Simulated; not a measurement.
# ZnO (P6_3mc): V_O, q = +2, part 2 of 2

Aim: the structure, spin and electronic states of V_O in ZnO (P6_3mc) with charge +2. The model is a cell of 128 host atoms with 1 O taken out.

Plane-wave PAW DFT, PBEsol and HSE06 form with 0.375 exact exchange; relaxation and single points of a defect supercell at fixed charge in a uniform background.

So far. Step 3 (Single point on the relaxed structure): Under PBEsol at the first k-point of a 2×2×2 shifted mesh, the highest filled state is spread over 66 of 127 atoms, and the lowest empty one, 1.83 eV above it, is spread over 72 of 127 atoms.

### Step 4. Relaxation, HSE06 form with 0.375 exact exchange

Level of this step: plane-wave PAW DFT, HSE06 form with 0.375 exact exchange; relaxation of all atoms of a supercell at fixed charge in a uniform background.

A change of functional changes the forces, most of all where a carrier localises, so the structure is relaxed again under HSE06 form with 0.375 exact exchange.

The sampling is now the zone centre alone.

qp2.hrelax/input.yaml

```yaml
crystal:
  checkpoint: "../qp2.relax.run"
  host: checkpoint
total_charge: 2
basis:
  ecutwfc: 420
  xc_grid: 2
hamiltonian:
  xc: { preset: hse06, exx: 0.375 }
kpoints:
  mp_grid: { grid: [1, 1, 1] }
scf:
  occupations: { method: fixed }
  max_iter: 60
output:
  forces: true
  charged_corrections:
    epsilon: [5.35, 5.35, 5.38]
    static_epsilon: [10.39, 10.39, 11.4]
    defect_position: [0.553438, 0.386771, 0.5]
relax:
  f_tol: 0.02
  max_steps: 40
  escape_saddle: false
checkpoint:
  read: "../qp2.relax.run"
  write: "../qp2.hrelax.run"
  compress: false
  write_wavefunctions: true
  write_every: 100000
```

The run is started by

```
$ dft run input.yaml --threads 10 --pin off --max-ram 65945MiB --backend cuda --events-out ev --progress --plain --runs-dir out
```

Numbers of over 12 decimals in the logs are rounded to 6 here.

What it wrote:

```text
[...]
Warning: checkpoint.read: hamiltonian.xc differs: saved pbesol, current {"exchange":"pbe","correlation":"pbe","exx":{"coeff":0.375,"omega":0.207870}}; the SCF iterates under this deck's functional from the saved state
[...]
davidson cushion auto → on  (no smearing: the cushion is to keep the highest requested band from converging to the state above it; pin scf.eigensolver.cushion to override)
[...]
GPU FFT provider: cuFFT
GPU libraries: cuBLAS 13.8.2, cuFFT 12.4.0, cuSOLVER 12.3.4
Crystal: 127 atoms, lattice volume = 1528.572 Å³
Basis set: ecut = 420 eV, 29931 PW (Γ), exchange–correlation on 216×216×180 points (8 copies of the dense FFT grid, shifted against one another)
Bands: 699, of which v1, the nominal top of the filled ones, is band 572 counted from 1 (571 counted from 0)
Symmetry: 1 space group operations
[...]
k-points: 1
[...]
GPU buffer pool allocated for 1049760 grid points (all kernels)
[...]
--- Relaxed structure (5 steps of the walk, 5 accepted, 0 SCFs on fresh bases) ---
  F+E_penalty+E_count = -248197.04246326 eV   max|allowed force component| = 1.260e-2 eV/Å
  atoms:
    - { symbol: Zn, position: [0.206872, 0.039812, -0.002159] }
    - { symbol: Zn, position: [0.206578, 0.291977, 0.250835] }
[...]
- { symbol: Zn, position: [0.384055, 0.321322, 0.190489] }
[...]
- { symbol: O, position: [0.259784, 0.177499, 0.247840] }
[...]
- { symbol: Zn, position: [0.430791, 0.264080, 0.500562] }
[...]
- { symbol: O, position: [0.512088, 0.429349, 0.250310] }
[...]
- { symbol: Zn, position: [0.694741, 0.320879, 0.500562] }
    [... 6 atoms left out ...]
    - { symbol: O, position: [0.512502, 0.430218, 0.753278] }
    [... 1 atom left out ...]
    - { symbol: O, position: [0.762502, 0.429070, 0.500558] }
    [... 16 atoms left out ...]
    - { symbol: Zn, position: [0.709192, 0.542580, 0.500559] }
    [... 3 atoms left out ...]
    - { symbol: Zn, position: [0.694126, 0.631399, 0.810635] }
    [... 9 atoms left out ...]
    - { symbol: O, position: [0.762336, 0.679596, 0.750806] }
    [... 1 atom left out ...]
[key lines of the parts left out:]
Free energy (F): -248197.042463 eV
Fermi energy:    5.212619 eV
```

It took 59 s on 1 × NVIDIA H100 80GB HBM3 with 10 threads of AMD EPYC 7R13 (Zen 3), shared host; peak memory 3.4 GiB; 3.1 min of CPU time.

Relaxation path:

```csv
step,energy less that of the first step (eV),largest force component (eV/Å)
1,0.0000,0.1605
2,-0.0112,0.0853
3,-0.0150,0.0431
4,-0.0170,0.0126
5,-0.0170,0.0126
```

The atoms that moved most (Å):

```csv
atom,dx,dy,dz,length
Zn20,0.003,-0.002,-0.055,0.056
O27,-0.001,0.001,0.018,0.018
Zn23,-0.011,0.006,-0.010,0.015
O120,-0.008,0.009,0.006,0.013
Zn112,0.002,-0.001,0.013,0.013
O12,-0.011,0.001,0.006,0.013
Zn5,-0.002,-0.009,-0.009,0.013
Zn24,0.006,0.006,-0.009,0.013
```

The largest force component ends at 0.0126 eV/Å, within the tolerance of 0.02 eV/Å. The energy fell by 0.02 eV.

The atoms nearest to the centre after the run:

```csv
atom,distance (Å)
Zn8,2.455
Zn86,2.460
Zn116,2.461
Zn20,2.568
O95,3.223
O78,3.224
O126,3.228
O15,3.232
O93,3.236
O92,3.241
Zn112,3.248
O12,3.261
O73,3.261
O11,3.263
O120,3.264
O91,3.265
```

### Step 5. Levels and charges at this geometry

This run also reports how far each state near the gap is spread.

qp2.hyb/input.yaml

```yaml
crystal:
  checkpoint: "../qp2.hrelax.run"
  host: checkpoint
total_charge: 2
basis:
  ecutwfc: 420
  xc_grid: 2
hamiltonian:
  xc: { preset: hse06, exx: 0.375 }
kpoints:
  mp_grid: { grid: [1, 1, 1] }
scf:
  occupations: { method: fixed }
  max_iter: 60
output:
  forces: true
  charged_corrections:
    epsilon: [5.35, 5.35, 5.38]
    static_epsilon: [10.39, 10.39, 11.4]
    defect_position: [0.553438, 0.386771, 0.5]
  eigenvalues: true
  eigenstates: { localisation: true }
  populations: true
checkpoint:
  read: "../qp2.hrelax.run"
  write: "../qp2.hyb.run"
  compress: false
  write_wavefunctions: false
  write_every: 100000
```

What it wrote:

```text
[...]
Warning: the atoms were moved onto the symmetric positions of the space group found under crystal.symmetry.tolerance 1.0e-5 (fractional; [...]
Warning: checkpoint.read: the run can stay near the saved state's solution: 72 site(s) moved relative to the saved geometry (max |Δs| = 3.722e-6 fractional); [...]
[...]
GPU FFT provider: cuFFT
GPU libraries: cuBLAS 13.8.2, cuFFT 12.4.0, cuSOLVER 12.3.4
Crystal: 127 atoms, lattice volume = 1528.572 Å³
Basis set: ecut = 420 eV, 29931 PW (Γ), exchange–correlation on 216×216×180 points (8 copies of the dense FFT grid, shifted against one another)
Bands: 699, of which v1, the nominal top of the filled ones, is band 572 counted from 1 (571 counted from 0)
Symmetry: 2 space group operations
[...]
k-points: 1
[...]
GPU buffer pool allocated for 1049760 grid points (all kernels)
[...]
[... 5 atoms left out ...]
  atom  92  O     -0.00016487     0.00009519    -0.00248933
  atom  93  O     -0.00130269     0.00063189    -0.00372478
  [... 1 atom left out ...]
  atom  95  O     -0.00254743     0.00147076     0.00451543
  [... 20 atoms left out ...]
  atom 116  Zn    -0.00181890     0.00011137    -0.00309177
  [... 9 atoms left out ...]
  atom 126  O      0.00173314     0.00250598     0.00099790
  [... 1 atom left out ...]
  max |Σ_I F_I| component: 2.33e-4 eV/Å
[...]
--- Band table (eV) ---
[...]
--- Löwdin populations: 127 sites ---
  site symbol       q [e]
     0     Zn     10.4959
     1     Zn     10.4961
[...]
7     Zn     10.5278
[...]
14      O      7.3245
[...]
19     Zn     10.5247
[...]
77      O      7.3213
  [... 7 atoms left out ...]
    85     Zn     10.5278
  [... 5 atoms left out ...]
    91      O      7.3246
    92      O      7.3245
  [... 1 atom left out ...]
    94      O      7.3213
  [... 20 atoms left out ...]
   115     Zn     10.5278
  [... 9 atoms left out ...]
   125      O      7.3213
  [... 1 atom left out ...]
  spilling = 0.008926 (of n_electrons = 1144.000000)
[key lines of the parts left out:]
Free energy (F): -248197.042463 eV
Fermi energy:    5.212624 eV
```

Elapsed: 22 s, on 1 × NVIDIA H100 80GB HBM3 with 10 threads; peak memory 3.4 GiB.

Under HSE06 form with 0.375 exact exchange at the zone centre alone, the highest filled state is spread over 80 of 127 atoms, and the lowest empty one, 3.30 eV above it, is spread over 103 of 127 atoms.

### Step 6. Single point on the relaxed structure

The energy is taken again at one point at (¼, ¼, ¼), on the same structure.

The sampling is now one point at (¼, ¼, ¼).

qp2.hybq/input.yaml, as its differences from qp2.hyb/input.yaml of step 5:

```diff
@@ -10,3 +10,3 @@
 kpoints:
-  mp_grid: { grid: [1, 1, 1] }
+  mp_grid: { grid: [1, 1, 1], shift: [0.25, 0.25, 0.25] }
 scf:
@@ -21,7 +21,5 @@
   eigenvalues: true
-  eigenstates: { localisation: true }
-  populations: true
 checkpoint:
   read: "../qp2.hrelax.run"
-  write: "../qp2.hyb.run"
+  write: "../qp2.hybq.run"
   compress: false
```

What it wrote:

```text
[...]
Warning: kpoints.mp_grid.shift: disabling space-group detection — at a shift other than 0 and half a step a hybrid functional's run that is held to the crystal's symmetry can end above its lowest state, and by default nothing tells of it, so the full k-mesh [...]
[...]
GPU FFT provider: cuFFT
GPU libraries: cuBLAS 13.8.2, cuFFT 12.4.0, cuSOLVER 12.3.4
Crystal: 127 atoms, lattice volume = 1528.572 Å³
Basis set: ecut = 420 eV, 29931 PW (Γ), exchange–correlation on 216×216×180 points (8 copies of the dense FFT grid, shifted against one another)
Bands: 699, of which v1, the nominal top of the filled ones, is band 572 counted from 1 (571 counted from 0)
Symmetry: 1 space group operations
k-points: 1
[...]
Stability of the state it starts from, as read at its close in the unpolarized treatment: not read, because the functional holds exact exchange (a hybrid, or Hartree-Fock), whose exchange loop this test does not read (fock_operator)
[...]
E sigma→0 (E₀):  -248197.643166 eV
Fermi energy:    5.094249 eV
[...]
--- Forces (eV/Å), atoms counted from 1 ---
  atom   1  Zn    -0.00058405     0.00236500    -0.00128020
  atom   2  Zn    -0.00377353     0.00337667    -0.00236173
  [... 5 atoms left out ...]
  atom   8  Zn     0.00003423     0.00828946    -0.00480112
  [... 6 atoms left out ...]
  atom  15  O     -0.00171325    -0.00342385    -0.00115604
  [... 4 atoms left out ...]
  atom  20  Zn     0.00242852    -0.00162106     0.00781713
  [... 57 atoms left out ...]
  atom  78  O     -0.00081077    -0.00123584     0.00939300
  [... 7 atoms left out ...]
  atom  86  Zn     0.00819970    -0.00499109    -0.01050355
  [... 5 atoms left out ...]
  atom  92  O     -0.01446692     0.00835546     0.00169210
  atom  93  O      0.00227595     0.00341248    -0.00115223
  [... 1 atom left out ...]
  atom  95  O     -0.00735313     0.00437411     0.01504120
  [... 20 atoms left out ...]
  atom 116  Zn    -0.00756217    -0.00386565    -0.00480779
  [... 9 atoms left out ...]
  atom 126  O      0.00080968     0.00140244     0.00948838
  [... 1 atom left out ...]
  max |Σ_I F_I| component: 1.96e-4 eV/Å
[...]
--- Band table (eV) ---
[...]
[key lines of the parts left out:]
Free energy (F): -248197.643166 eV
```

Elapsed: 39 s, on 1 × NVIDIA H100 80GB HBM3 with 10 threads; peak memory 6.2 GiB.

Under HSE06 form with 0.375 exact exchange at one point at (¼, ¼, ¼) the largest force component on this structure is 0.02 eV/Å. Filled and empty levels lie 4.26 eV apart.

From the caveats of place-levels on the HSE06 form with 0.375 exact exchange run of this state at one point at (¼, ¼, ¼), each cut to its opening words:

- charge +2: how wide its charge is, is not read beside other atoms or cores, and a band state would take no correction
- charge +2: its displacements don't fall off away from the defect: farther atoms stand 0.017 Å off the host's places

### Step 7. Outcome

- charge: +2
- total moment: none, the run has no spin polarisation
- energy gained in the first finished relaxation of this state as set up: 2.95 eV, from the randomly displaced start
- largest displacement from the ideal sites (HSE06 form with 0.375 exact exchange): 0.58 Å, counted against the far atoms
- atoms nearest to the centre (HSE06 form with 0.375 exact exchange): Zn 2.45, Zn 2.46, Zn 2.46, Zn 2.57, O 3.22, O 3.22, O 3.23, O 3.23, O 3.24, O 3.24, Zn 3.25, O 3.26, O 3.26, O 3.26 Å
- correction by place-levels, image charge and alignment (HSE06 form with 0.375 exact exchange): 0.57 eV
- highest filled state at the first k-point (PBEsol, 2×2×2 shifted mesh): spread over 66 of 127 atoms
- lowest empty state at the first k-point (PBEsol, 2×2×2 shifted mesh): 1.83 eV above it, spread over 72 of 127 atoms
- highest filled state at the first k-point (HSE06 form with 0.375 exact exchange, zone centre alone): spread over 80 of 127 atoms
- lowest empty state at the first k-point (HSE06 form with 0.375 exact exchange, zone centre alone): 3.30 eV above it, spread over 103 of 127 atoms

**Reading.** At charge +2 the cell relaxes by 2.95 eV from its start (a figure that depends in part on that start) in its first finished relaxation; after the last one (HSE06 form with 0.375 exact exchange) atoms stand up to 0.58 Å from the ideal sites; at the first k-point (PBEsol, 2×2×2 shifted mesh) the highest filled state is spread over 66 of 127 atoms and the lowest empty one lies 1.83 eV above it. place-levels (HSE06 form with 0.375 exact exchange) holds charge +2 at 0 μB, and puts (+2/+1) at 2.69 eV (no change of the lowest state) above the valence top, with a gap of 3.40 eV. The energy fell by 2.950 eV from the randomly displaced start; against the sites as typed, Zn20 ends farthest off, by 0.53 Å, once the mean shift is taken out. Under HSE06 form with 0.375 exact exchange, from the first step to the last the energy fell by 0.017 eV, and the largest move was 0.06 Å (Zn20). Keep in mind (HSE06 form with 0.375 exact exchange results): sampling at the zone centre alone can move energies of charged and open-shell states by tenths of an eV or more in cells of this size.

[Logs are printed without paths, hosts, clocks, repeated set-up lines and the standing remarks that a program may print on its own settings, such as how far it seeks lower states.]

[Hosts, paths, dates, database ids (printed as entryN), source tags and the programs' standing remarks are cut or masked in the printed files.]

[A defect's name tells the site on which it was built; relaxed atoms can leave that site.]

[For some hosts the program warned that the k-mesh of the response run may be too coarse for force constants and the static dielectric constant; such warnings are not shown here.]
